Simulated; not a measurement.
# ZnS (F-43m): B_i (void), q = 0

One charge state (0) of a interstitial in ZnS (F-43m), run in a cell of 54 host atoms with 1 B put in.

Program: an electronic-structure code. Level of theory: plane-wave PAW DFT, r2SCAN; relaxation and single points of a defect supercell. Results are calculated unless marked as measured.

## Step 1: The starting structure

The cell holds 55 atoms: 27 Zn, 27 S and 1 B. Its edges and angles: a = 11.435 Å, b = 11.435 Å, c = 11.435 Å, α = 60.0°, β = 60.0°, γ = 60.0°. It derives from ZnS (space group F-43m). Nearest the centre at fractional (0.083, 0.750, 0.750): B55 at 0.00 Å, Zn17 at 2.33 Å, Zn13 at 2.33 Å, Zn5 at 2.33 Å, Zn35 at 2.33 Å, S52 at 2.70 Å, S48 at 2.70 Å, S54 at 2.70 Å.

Known beforehand: the electronic dielectric constant, 6.09, and the static one, 9.21, computed on the host (DFPT, PBEsol, on the r2SCAN cell), and a cell off the functional's own equilibrium shifts the ionic part.

The cell's shortest repeat is 11.4 Å.

The total moment is held at 1 μB.

## Step 2: Relaxation, r2SCAN

Each atom starts 0.05 Å or so off its site in a random direction: a symmetric start keeps its symmetry, and would miss off-centre moves and Jahn–Teller distortions. Forces are taken at one point at (¼, ¼, ¼). The electron count is odd, so at least one spin is unpaired; this run locks the moment at 1 μB.

q0_M1.relax/input.yaml

```yaml
crystal:
  lattice:
    - [0.0, 8.08548368, 8.08548368]
    - [8.08548368, 0.0, 8.08548368]
    - [8.08548368, 8.08548368, 0.0]
  atoms:
    - { symbol: Zn, position: [0.0, 0.0, 0.0] }
    - { symbol: S, position: [0.25, 0.25, 0.25] }
    - { symbol: Zn, position: [0.0, 0.0, 0.33333333] }
    - { symbol: S, position: [0.25, 0.25, 0.58333333] }
    - { symbol: Zn, position: [0.0, 0.0, 0.66666667] }
    - { symbol: S, position: [0.25, 0.25, 0.91666667] }
    - { symbol: Zn, position: [0.0, 0.33333333, 0.0] }
    - { symbol: S, position: [0.25, 0.58333333, 0.25] }
    - { symbol: Zn, position: [0.0, 0.33333333, 0.33333333] }
    - { symbol: S, position: [0.25, 0.58333333, 0.58333333] }
    - { symbol: Zn, position: [0.0, 0.33333333, 0.66666667] }
    - { symbol: S, position: [0.25, 0.58333333, 0.91666667] }
    - { symbol: Zn, position: [0.0, 0.66666667, 0.0] }
    - { symbol: S, position: [0.25, 0.91666667, 0.25] }
    - { symbol: Zn, position: [0.0, 0.66666667, 0.33333333] }
    - { symbol: S, position: [0.25, 0.91666667, 0.58333333] }
    - { symbol: Zn, position: [0.0, 0.66666667, 0.66666667] }
    - { symbol: S, position: [0.25, 0.91666667, 0.91666667] }
    - { symbol: Zn, position: [0.33333333, 0.0, 0.0] }
    - { symbol: S, position: [0.58333333, 0.25, 0.25] }
    - { symbol: Zn, position: [0.33333333, 0.0, 0.33333333] }
    - { symbol: S, position: [0.58333333, 0.25, 0.58333333] }
    - { symbol: Zn, position: [0.33333333, 0.0, 0.66666667] }
    - { symbol: S, position: [0.58333333, 0.25, 0.91666667] }
    - { symbol: Zn, position: [0.33333333, 0.33333333, 0.0] }
    - { symbol: S, position: [0.58333333, 0.58333333, 0.25] }
    - { symbol: Zn, position: [0.33333333, 0.33333333, 0.33333333] }
    - { symbol: S, position: [0.58333333, 0.58333333, 0.58333333] }
    - { symbol: Zn, position: [0.33333333, 0.33333333, 0.66666667] }
    - { symbol: S, position: [0.58333333, 0.58333333, 0.91666667] }
    - { symbol: Zn, position: [0.33333333, 0.66666667, 0.0] }
    - { symbol: S, position: [0.58333333, 0.91666667, 0.25] }
    - { symbol: Zn, position: [0.33333333, 0.66666667, 0.33333333] }
    - { symbol: S, position: [0.58333333, 0.91666667, 0.58333333] }
    - { symbol: Zn, position: [0.33333333, 0.66666667, 0.66666667] }
    - { symbol: S, position: [0.58333333, 0.91666667, 0.91666667] }
    - { symbol: Zn, position: [0.66666667, 0.0, 0.0] }
    - { symbol: S, position: [0.91666667, 0.25, 0.25] }
    - { symbol: Zn, position: [0.66666667, 0.0, 0.33333333] }
    - { symbol: S, position: [0.91666667, 0.25, 0.58333333] }
    - { symbol: Zn, position: [0.66666667, 0.0, 0.66666667] }
    - { symbol: S, position: [0.91666667, 0.25, 0.91666667] }
    - { symbol: Zn, position: [0.66666667, 0.33333333, 0.0] }
    - { symbol: S, position: [0.91666667, 0.58333333, 0.25] }
    - { symbol: Zn, position: [0.66666667, 0.33333333, 0.33333333] }
    - { symbol: S, position: [0.91666667, 0.58333333, 0.58333333] }
    - { symbol: Zn, position: [0.66666667, 0.33333333, 0.66666667] }
    - { symbol: S, position: [0.91666667, 0.58333333, 0.91666667] }
    - { symbol: Zn, position: [0.66666667, 0.66666667, 0.0] }
    - { symbol: S, position: [0.91666667, 0.91666667, 0.25] }
    - { symbol: Zn, position: [0.66666667, 0.66666667, 0.33333333] }
    - { symbol: S, position: [0.91666667, 0.91666667, 0.58333333] }
    - { symbol: Zn, position: [0.66666667, 0.66666667, 0.66666667] }
    - { symbol: S, position: [0.91666667, 0.91666667, 0.91666667] }
    - { symbol: B, position: [0.083333, 0.75, 0.75] }
  host:
    repeats: [3, 3, 3]
    atoms:
      - { symbol: Zn, position: [0.0, 0.0, 0.0] }
      - { symbol: S, position: [0.75, 0.75, 0.75] }
basis:
  ecutwfc: 500
  xc_grid: 2
hamiltonian:
  xc: r2scan
  pseudopotentials: { kind: paw, paw: { folder: soft_1 } }
kpoints:
  mp_grid: { grid: [1, 1, 1], shift: [0.25, 0.25, 0.25] }
magnetization:
  spin_polarized: true
  initial_magnetization: 1
  spin_locking: { lock_magnetization: hard }
scf:
  occupations: { method: fixed }
  max_iter: 100
output:
  forces: true
  charged_corrections:
    epsilon: 6.09
    static_epsilon: 9.21
    defect_position: [0.083333, 0.75, 0.75]
relax:
  f_tol: 0.02
  max_steps: 80
  random_displacement: { amplitude: 0.05, seed: 3401 }
checkpoint:
  write: "../q0_M1.relax.run"
  compress: false
  write_wavefunctions: true
  write_every: 100000
```

Started as:

```
dft run input.yaml --threads 4 --pin off --max-ram 15073MiB --backend cpu --events-out ev --progress --plain --runs-dir out
```

Numbers of over 12 decimals in the logs are rounded to 6 here.

The program printed:

```text
[... repeated set-up lines and file paths are left out, and long positions are rounded to six places ...]
Warning: This run holds its total moment fixed (magnetization.spin_locking.lock_magnetization: hard) and mixes its density by anderson or broyden (scf.mixing.algorithm, typed or taken by auto). [...]
Engine: dft, x86_64-unknown-linux-gnu
Pseudopotentials: kind: paw
Pseudopotential: Zn, paw, valence charge 12, recommended cutoff 500 eV (meta_gga), soft_1/Zn.paw
Pseudopotential: S, paw, valence charge 6, recommended cutoff 500 eV (meta_gga), soft_1/S.paw
Pseudopotential: B, paw, valence charge 3, recommended cutoff 500 eV (meta_gga), soft_1/B.paw
Functional definition: r2SCAN
  parameter k0 = 0.174
  parameter k1 = 0.065
  parameter a1 = 4.9479
  exchange = r2scan_x(k0 = k0, k1 = k1, a1 = a1)
  correlation = r2scan_c
Crystal: 55 atoms, lattice volume = 1057.178 Å³
Basis set: ecut = 500 eV, 26813 PW (Γ), exchange–correlation on 180×180×180 points (8 copies of the dense FFT grid, shifted against one another)
Bands: 300, of which v1, the nominal top of the filled ones, is band 245 counted from 1 (244 counted from 0)
Symmetry: 1 space group operations
k-points: 1
Non-local potential: Zn, projectors of the file, l = 0: 2, l = 1: 2, l = 2: 3, l = 3: 1
Non-local potential: S, projectors of the file, l = 0: 2, l = 1: 2, l = 2: 1
Non-local potential: B, projectors of the file, l = 0: 2, l = 1: 2, l = 2: 1
PAW form: soft (Blöchl's): semilocal exchange-correlation on the pseudo side does not see the compensation charge
PAW frozen core: Zn, regenerated for the run's functional (the file was generated under x = pbe(κ = 0.804, μ = 0.219515), c = pbe(β = 0.066725))
PAW frozen core: S, regenerated for the run's functional (the file was generated under x = pbe(κ = 0.804, μ = 0.219515), c = pbe(β = 0.066725))
PAW frozen core: B, regenerated for the run's functional (the file was generated under x = pbe(κ = 0.804, μ = 0.219515), c = pbe(β = 0.066725))
PAW one-centre angular grid: Zn, 590 points (default); XC on 160 Gauss nodes
PAW one-centre angular grid: S, 302 points (default); XC on 160 Gauss nodes
PAW one-centre angular grid: B, 302 points (default); XC on 223 of its mesh's 2233 points in the sphere
Initial density: superposition of atomic densities (chi_scale 0.1, normalization cell, long waves kept (reshape's long-wave potential 0.03 eV rms))
Starting moments: Σ|m| = 1 μB on 55 of 55 sites
Initial wavefunctions: pseudopotential atomic-orbital guess
Functional: x = r2scan, c = r2scan; τ floored in thin density (d = 2e-4 eV/Å³)
SCF iter   1: F=—  HF=-114451.268645 eV  |F-HF|=—  |Δ(HF+E_count)|=         —  Δρ=2.75e-2 (↑2.60e-2 ↓2.75e-2)  dr2=1.66e1  dr2_τ=1.10e-1  dr2_m=8.79e-2  M=1.000 μB ∫|m|=1.018 μB  β_m=1.20  ethr=3.10e-3  ⟨swp⟩=5.0  Hψ=2192  notcnv=0  defer=106
preconditioner: auto → Resta (q_TF=auto, 2.399 Å⁻¹)  ε∞=5.5  [insulator: Δε(μ)=0.105 eV  Ē_g=11.853 eV  n_scr=258 (ndim 8)  ℏωp=25.3 eV  f_vac=0.000  ε∞_Penn≈5.5]
spin=Collinear: Resta preconditioning applied to the charge; magnetization (m = ρ↑ − ρ↓) channel mixes plain (no charge-response kernel on spin).
SCF iter   2: F=—  HF=-114450.102206 eV  |F-HF|=—  |Δ(HF+E_count)|=    1.17e0  Δρ=1.58e-2 (↑1.58e-2 ↓1.54e-2)  dr2=6.75e0  dr2_τ=1.27e-2  dr2_m=7.71e-3  M=1.000 μB ∫|m|=1.163 μB  β_m=1.20  ethr=3.10e-3  ⟨swp⟩=2.0  Hψ=1095  notcnv=0  defer=107  κ⁻¹=1.0e0(r=1)
SCF iter   3: F=—  HF=-114449.881256 eV  |F-HF|=—  |Δ(HF+E_count)|=   2.21e-1  Δρ=5.99e-3 (↑5.67e-3 ↓5.99e-3)  dr2=1.28e0  dr2_τ=3.45e-3  dr2_m=7.86e-3  M=1.000 μB ∫|m|=1.246 μB  β_m=1.20  ethr=1.38e-3  ⟨swp⟩=3.0  Hψ=943  notcnv=0  defer=105  κ⁻¹=4.3e-2(r=2)
SCF iter   4: F=—  HF=-114449.950400 eV  |F-HF|=—  |Δ(HF+E_count)|=   6.91e-2  Δρ=2.36e-3 (↑2.00e-3 ↓2.36e-3)  dr2=1.61e-1  dr2_τ=8.12e-4  dr2_m=3.46e-3  M=1.000 μB ∫|m|=1.187 μB  β_m=1.20  ethr=2.61e-4  ⟨swp⟩=3.0  Hψ=1099  notcnv=0  defer=107  κ⁻¹=1.1e-2(r=3)
SCF iter   5: F=—  HF=-114449.994208 eV  |F-HF|=—  |Δ(HF+E_count)|=   4.38e-2  Δρ=1.53e-3 (↑1.53e-3 ↓1.40e-3)  dr2=6.92e-2  dr2_τ=2.42e-4  dr2_m=5.10e-4  M=1.000 μB ∫|m|=1.175 μB  β_m=1.20  ethr=3.29e-5  ⟨swp⟩=3.0  Hψ=940  notcnv=0  defer=107  κ⁻¹=3.2e-3(r=4)
SCF iter   6: F=—  HF=-114450.006534 eV  |F-HF|=—  |Δ(HF+E_count)|=   1.23e-2  Δρ=6.18e-4 (↑5.40e-4 ↓6.18e-4)  dr2=1.03e-2  dr2_τ=5.43e-5  dr2_m=5.31e-4  M=1.000 μB ∫|m|=1.176 μB  β_m=1.20  ethr=1.42e-5  ⟨swp⟩=3.0  Hψ=940  notcnv=0  defer=107  κ⁻¹=7.8e-4(r=5)
SCF iter   7: F=—  HF=-114450.008651 eV  |F-HF|=—  |Δ(HF+E_count)|=   2.12e-3  Δρ=3.81e-4 (↑3.81e-4 ↓3.72e-4)  dr2=4.69e-3  dr2_τ=1.62e-5  dr2_m=5.95e-5  M=1.000 μB ∫|m|=1.178 μB  β_m=1.20  ethr=2.11e-6  ⟨swp⟩=2.5  Hψ=964  notcnv=0  defer=107  κ⁻¹=1.4e-4(r=6)
SCF iter   8: F=—  HF=-114450.009798 eV  |F-HF|=—  |Δ(HF+E_count)|=   1.15e-3  Δρ=1.54e-4 (↑1.50e-4 ↓1.54e-4)  dr2=6.17e-4  dr2_τ=4.44e-6  dr2_m=5.16e-5  M=1.000 μB ∫|m|=1.182 μB  β_m=1.20  ethr=9.58e-7  ⟨swp⟩=3.0  Hψ=1096  notcnv=0  defer=107  κ⁻¹=3.2e-5(r=7)
SCF iter   9: F=—  HF=-114450.010555 eV  |F-HF|=—  |Δ(HF+E_count)|=   7.57e-4  Δρ=1.11e-4 (↑1.11e-4 ↓9.87e-5)  dr2=2.63e-4  dr2_τ=1.30e-6  dr2_m=8.93e-6  M=1.000 μB ∫|m|=1.181 μB  β_m=1.20  ethr=1.26e-7  ⟨swp⟩=3.0  Hψ=1208  notcnv=0  defer=107  κ⁻¹=8.5e-6(r=8)
SCF iter  10: F=—  HF=-114450.010703 eV  |F-HF|=—  |Δ(HF+E_count)|=   1.48e-4  Δρ=8.25e-5 (↑8.25e-5 ↓6.47e-5)  dr2=1.59e-4  dr2_τ=4.23e-7  dr2_m=3.97e-6  M=1.000 μB ∫|m|=1.180 μB  β_m=1.20  ethr=5.39e-8  ⟨swp⟩=3.0  Hψ=990  notcnv=0  defer=107  κ⁻¹=4.7e-6(r=8)
SCF iter  11: F=—  HF=-114450.010735 eV  |F-HF|=—  |Δ(HF+E_count)|=   3.19e-5  Δρ=6.94e-5 (↑6.94e-5 ↓4.66e-5)  dr2=1.20e-4  dr2_τ=2.24e-7  dr2_m=2.51e-6  M=1.000 μB ∫|m|=1.180 μB  β_m=1.20  ethr=3.26e-8  ⟨swp⟩=3.0  Hψ=988  notcnv=0  defer=107  κ⁻¹=1.3e-6(r=8)
SCF iter  12: F=—  HF=-114450.010747 eV  |F-HF|=—  |Δ(HF+E_count)|=   1.22e-5  Δρ=3.49e-5 (↑3.49e-5 ↓3.00e-5)  dr2=3.58e-5  dr2_τ=9.98e-8  dr2_m=5.12e-7  M=1.000 μB ∫|m|=1.180 μB  β_m=1.20  ethr=2.45e-8  ⟨swp⟩=3.0  Hψ=1207  notcnv=0  defer=107  κ⁻¹=1.0e-5(r=8)
SCF iter  13: F=—  HF=-114450.010747 eV  |F-HF|=—  |Δ(HF+E_count)|=   1.02e-7  Δρ=1.64e-5 (↑1.60e-5 ↓1.64e-5)  dr2=7.13e-6  dr2_τ=4.85e-8  dr2_m=3.20e-7  M=1.000 μB ∫|m|=1.180 μB  β_m=1.20  ethr=2.04e-9  ⟨swp⟩=3.0  Hψ=2520  notcnv=0  κ⁻¹=2.5e-5(r=8)
SCF iter  14: F=—  HF=-114450.010759 eV  |F-HF|=—  |Δ(HF+E_count)|=   1.25e-5  Δρ=1.01e-5 (↑1.01e-5 ↓9.50e-6)  dr2=2.04e-6  dr2_τ=1.04e-8  dr2_m=2.02e-7  M=1.000 μB ∫|m|=1.180 μB  β_m=1.20  ethr=1.46e-9  ⟨swp⟩=5.0  Hψ=2024  notcnv=0  κ⁻¹=2.1e-4(r=8)
[...]
SCF iter   1: F=—  HF=-114452.324981 eV  |F-HF|=—  |Δ(HF+E_count)|=         —  Δρ=1.42e-4 (↑1.28e-4 ↓1.42e-4)  dr2=5.09e-4  dr2_τ=4.48e-4  dr2_m=6.12e-6  M=1.000 μB ∫|m|=1.165 μB  β_m=1.20  ethr=6.95e-7  ⟨swp⟩=6.0  Hψ=1797  notcnv=0  defer=107
SCF iter   2: F=—  HF=-114452.326673 eV  |F-HF|=—  |Δ(HF+E_count)|=   1.69e-3  Δρ=9.39e-5 (↑9.39e-5 ↓9.25e-5)  dr2=1.71e-4  dr2_τ=8.15e-7  dr2_m=1.74e-7  M=1.000 μB ∫|m|=1.165 μB  β_m=1.20  ethr=1.04e-7  ⟨swp⟩=3.0  Hψ=1146  notcnv=0  defer=107  κ⁻¹=1.0e0(r=1)
SCF iter   3: F=—  HF=-114452.326698 eV  |F-HF|=—  |Δ(HF+E_count)|=   2.47e-5  Δρ=6.23e-5 (↑6.20e-5 ↓6.23e-5)  dr2=7.45e-5  dr2_τ=2.75e-7  dr2_m=2.73e-8  M=1.000 μB ∫|m|=1.165 μB  β_m=1.20  ethr=3.50e-8  ⟨swp⟩=2.0  Hψ=934  notcnv=0  defer=106  κ⁻¹=3.4e-2(r=2)
SCF iter   4: F=—  HF=-114452.327340 eV  |F-HF|=—  |Δ(HF+E_count)|=   6.42e-4  Δρ=1.28e-5 (↑1.28e-5 ↓1.24e-5)  dr2=6.20e-6  dr2_τ=1.98e-8  dr2_m=5.37e-8  M=1.000 μB ∫|m|=1.165 μB  β_m=1.20  ethr=1.52e-8  ⟨swp⟩=2.0  Hψ=988  notcnv=0  defer=101  κ⁻¹=1.5e-3(r=3)
SCF iter   5: F=—  HF=-114452.327342 eV  |F-HF|=—  |Δ(HF+E_count)|=   2.05e-6  Δρ=6.29e-6 (↑6.21e-6 ↓6.29e-6)  dr2=2.42e-6  dr2_τ=4.54e-9  dr2_m=2.62e-8  M=1.000 μB ∫|m|=1.165 μB  β_m=1.20  ethr=1.27e-9  ⟨swp⟩=2.0  Hψ=988  notcnv=0  defer=101  κ⁻¹=7.7e-4(r=4)
SCF iter   6: F=—  HF=-114452.327342 eV  |F-HF|=—  |Δ(HF+E_count)|=   2.07e-7  Δρ=2.61e-6 (↑2.61e-6 ↓2.48e-6)  dr2=3.30e-7  dr2_τ=1.24e-9  dr2_m=1.43e-8  M=1.000 μB ∫|m|=1.165 μB  β_m=1.20  ethr=4.95e-10  ⟨swp⟩=2.0  Hψ=988  notcnv=0  defer=101  κ⁻¹=2.8e-4(r=5)
SCF iter   7: F=—  HF=-114452.327343 eV  |F-HF|=—  |Δ(HF+E_count)|=   6.41e-8  Δρ=1.44e-6 (↑1.44e-6 ↓1.32e-6)  dr2=1.07e-7  dr2_τ=3.22e-10  dr2_m=7.03e-10  M=1.000 μB ∫|m|=1.165 μB  β_m=1.20  ethr=2.04e-11  ⟨swp⟩=5.0  Hψ=2510  notcnv=0  κ⁻¹=4.6e-5(r=6)
SCF iter   8: F=—  HF=-114452.327343 eV  |F-HF|=—  |Δ(HF+E_count)|=   2.21e-8  Δρ=8.31e-7 (↑8.02e-7 ↓8.31e-7)  dr2=2.22e-8  dr2_τ=1.43e-10  dr2_m=8.67e-10  M=1.000 μB ∫|m|=1.165 μB  β_m=1.20  ethr=2.04e-11  ⟨swp⟩=5.0  Hψ=2051  notcnv=0  κ⁻¹=1.3e-5(r=7)
SCF iter   9: F=-114452.327343 eV  HF=-114452.327343 eV  |F-HF|=2.58e-9  |Δ(HF+E_count)|=   1.49e-8  Δρ=3.94e-7 (↑3.94e-7 ↓3.87e-7)  dr2=6.37e-9  dr2_τ=2.38e-11  dr2_m=3.93e-11  M=1.000 μB ∫|m|=1.165 μB  ethr=4.54e-12  ⟨swp⟩=4.0  Hψ=2021  notcnv=0
SCF 17 converged in 9 iterations: F = -114452.327343 eV  dr2 = 6.37e-9
relax step  17: F+E_penalty+E_count = -114452.32734257 eV  Δ(F+E_penalty+E_count) = -1.925e-4 eV  max|allowed force component| = 1.440e-2 eV/Å  Δτ_max = 0.0054 Å  (9 SCF iters, accepted)
NSCF: frozen V_eff on 1 k-points
the band table was solved once a step of the walk had ended and its energy, with any forces and stress, was formed, with the checks that follow a solve (2678 applications of the Hamiltonian). They found nothing against the state; [...]
iter 1 solved again at ethr=1.30e-12 eV; its pass at ethr=3.10e-3 eV (dr2=6.37e-9 eV) is discarded
SCF iter   1: F=—  HF=-114452.327343 eV  |F-HF|=—  |Δ(HF+E_count)|=         —  Δρ=3.94e-7 (↑3.94e-7 ↓3.87e-7)  dr2=6.36e-9  dr2_τ=2.39e-11  dr2_m=3.94e-11  M=1.000 μB ∫|m|=1.165 μB  β_m=1.20  ethr=1.30e-12  ⟨swp⟩=2.0  Hψ=2152  notcnv=0
SCF iter   2: F=-114452.327343 eV  HF=-114452.327343 eV  |F-HF|=1.48e-9  |Δ(HF+E_count)|=   1.73e-9  Δρ=2.99e-7 (↑2.99e-7 ↓2.99e-7)  dr2=4.04e-9  dr2_τ=1.02e-11  dr2_m=4.72e-12  M=1.000 μB ∫|m|=1.165 μB  ethr=1.30e-12  ⟨swp⟩=3.0  Hψ=1099  notcnv=0
SCF 18 converged in 2 iterations: F = -114452.327343 eV  dr2 = 4.04e-9
NSCF: frozen V_eff on 1 k-points
the band table was solved once a step of the walk had ended and its energy, with any forces and stress, was formed, with the checks that follow a solve (1827 applications of the Hamiltonian). They found nothing against the state; [...]
SCF converged after 2 iterations
Stability not checked: this state was not tested for a lower state beside it, because the mixer in use, unlike msr1, does not test its closes by its own steps (another_mixer; see scf.mixing.algorithm and scf.lower_state_search)
Magnetization: 1.0000 μB (245.0000 up, 244.0000 down)
Absolute magnetization: 1.1758 μB (∫|ρ↑−ρ↓|, with the PAW one-centre terms)
Spin contamination: 0.0093 ħ² per cell (⟨S²⟩ above its minimum at these occupations)
Per-site moments (μB) at R_I (Å): [(0.000817225, 0.953375), (0.000278053, 0.956850), (-6.81046291026305e-5, 0.949401), [... 52 left out ...]
Free energy (F): -114452.327343 eV
Harris-Foulkes:  -114452.327343 eV  (|F-HF|=1.48e-9)
Internal energy: -114452.327343 eV  (E = F + TS)
E sigma→0 (E₀):  -114452.327343 eV
Fermi energy:    7.002378 (↑ 7.002378, ↓ 6.197764) eV
--- Per-component energies (eV) ---
  E_band       = 5.545069
  E_kinetic    = 6863.896516
  E_local      = -61434.574290  (includes V_loc(G=0)·N_el)
  E_nonlocal   = 23248.458617
  E_hartree    = 23517.826203
  E_xc         = -4191.663619
  E_vxc        = -3838.747884  (∫ρ·V_xc dr)
  E_paw        = -68479.893403  (= ΣΔE_a)
  E_vpaw       = -12055.326902  (= ΣTr[D̂ρ^β])
  E_aug_tail   = 0.001948  (compensation charges beyond the density's cutoff)
  E_vtau       = 186.184877  (kinetic-family band-sum trace: ∫τ·v_τ [+ j·A + Jᵃ·Aᵃ] dr)
  E_ewald      = -33968.466516
  E_core_change = -7.912799  (= ΣΔE_core)
  E_smearing   = -0.000000  (= −TS)
  E_closure    = 0.000000  (closes the sum)
  Σ components = -114452.327343   (vs F -114452.327343, Δ=0.00e0)
--- Forces (eV/Å), atoms counted from 1 ---
  atom   1  Zn     0.00098615    -0.00014815     0.00190558
  atom   2  S      0.00000252    -0.00027015     0.00063235
  [... 2 atoms left out ...]
  atom   5  Zn     0.00297128     0.00575154     0.00294056
  [... 4 atoms left out ...]
  atom  10  S      0.00046333     0.00095658     0.00188946
  [... 2 atoms left out ...]
  atom  13  Zn    -0.00238282    -0.00141614    -0.00099239
  [... 2 atoms left out ...]
  atom  16  S     -0.00074248     0.00145677    -0.00228401
  atom  17  Zn     0.00015017    -0.01441149     0.00010150
  [... 17 atoms left out ...]
  atom  35  Zn    -0.00056027    -0.00223583    -0.00282806
  [... 12 atoms left out ...]
  atom  48  S      0.00192501     0.00183617    -0.00054444
  [... 3 atoms left out ...]
  atom  52  S      0.00540475    -0.00698992     0.00425321
  [... 1 atom left out ...]
  atom  54  S     -0.00243260     0.00102706    -0.00080390
  atom  55  B      0.00122159     0.00699230     0.00380326
  max |Σ_I F_I| component: 8.29e-4 eV/Å
--- Band table (eV) ---
  k-point 0 ↑: bands = ["-8.3528", "-7.8765", "-7.6199", "-7.5825", [... 292 left out ...] "12.9483", "13.0127", "13.0198", "13.1001"]
  k-point 0 ↓: bands = ["-8.2520", "-7.8482", "-7.5819", "-7.5698", [... 292 left out ...] "12.9692", "13.0268", "13.0309", "13.1159"]
--- Relaxed structure (17 steps of the walk, 17 accepted, 0 SCFs on fresh bases) ---
  F+E_penalty+E_count = -114452.32734257 eV   max|allowed force component| = 1.440e-2 eV/Å
  atoms:
    - { symbol: Zn, position: [0.003209, 0.002972, -0.010254] }
    - { symbol: S, position: [0.249429, 0.249767, 0.255826] }
    [... 2 atoms left out ...]
    - { symbol: Zn, position: [0.026439, -0.119830, 0.693426] }
    [... 4 atoms left out ...]
    - { symbol: S, position: [0.246621, 0.572195, 0.616553] }
    [... 2 atoms left out ...]
    - { symbol: Zn, position: [0.011053, 0.664221, 0.011422] }
    [... 2 atoms left out ...]
    - { symbol: S, position: [0.250464, 0.911516, 0.586671] }
    - { symbol: Zn, position: [-0.060886, 0.757034, 0.606084] }
    [... 17 atoms left out ...]
    - { symbol: Zn, position: [0.344458, 0.664213, 0.678042] }
    [... 12 atoms left out ...]
    - { symbol: S, position: [0.949530, 0.572209, 0.913617] }
    [... 3 atoms left out ...]
    - { symbol: S, position: [0.881779, 0.992146, 0.548723] }
    [... 1 atom left out ...]
    - { symbol: S, position: [0.919686, 0.911521, 0.917451] }
    - { symbol: B, position: [0.064138, 0.662765, 0.731161] }
```

Run time: 49 min. Hardware: 4 threads of AMD EPYC 7571, shared host; peak memory 5 GiB; 3.1 h of CPU time.

(Part 1 of 2 ends here.)

[Logs are printed without paths, hosts, clocks, repeated set-up lines and the standing remarks that a program may print on its own settings, such as how far it seeks lower states.]

[Hosts, paths, dates, database ids (printed as entryN), source tags and the programs' standing remarks are cut or masked in the printed files.]

[A defect's name tells the site on which it was built; relaxed atoms can leave that site.]

[For some hosts the program warned that the k-mesh of the response run may be too coarse for force constants and the static dielectric constant; such warnings are not shown here.]
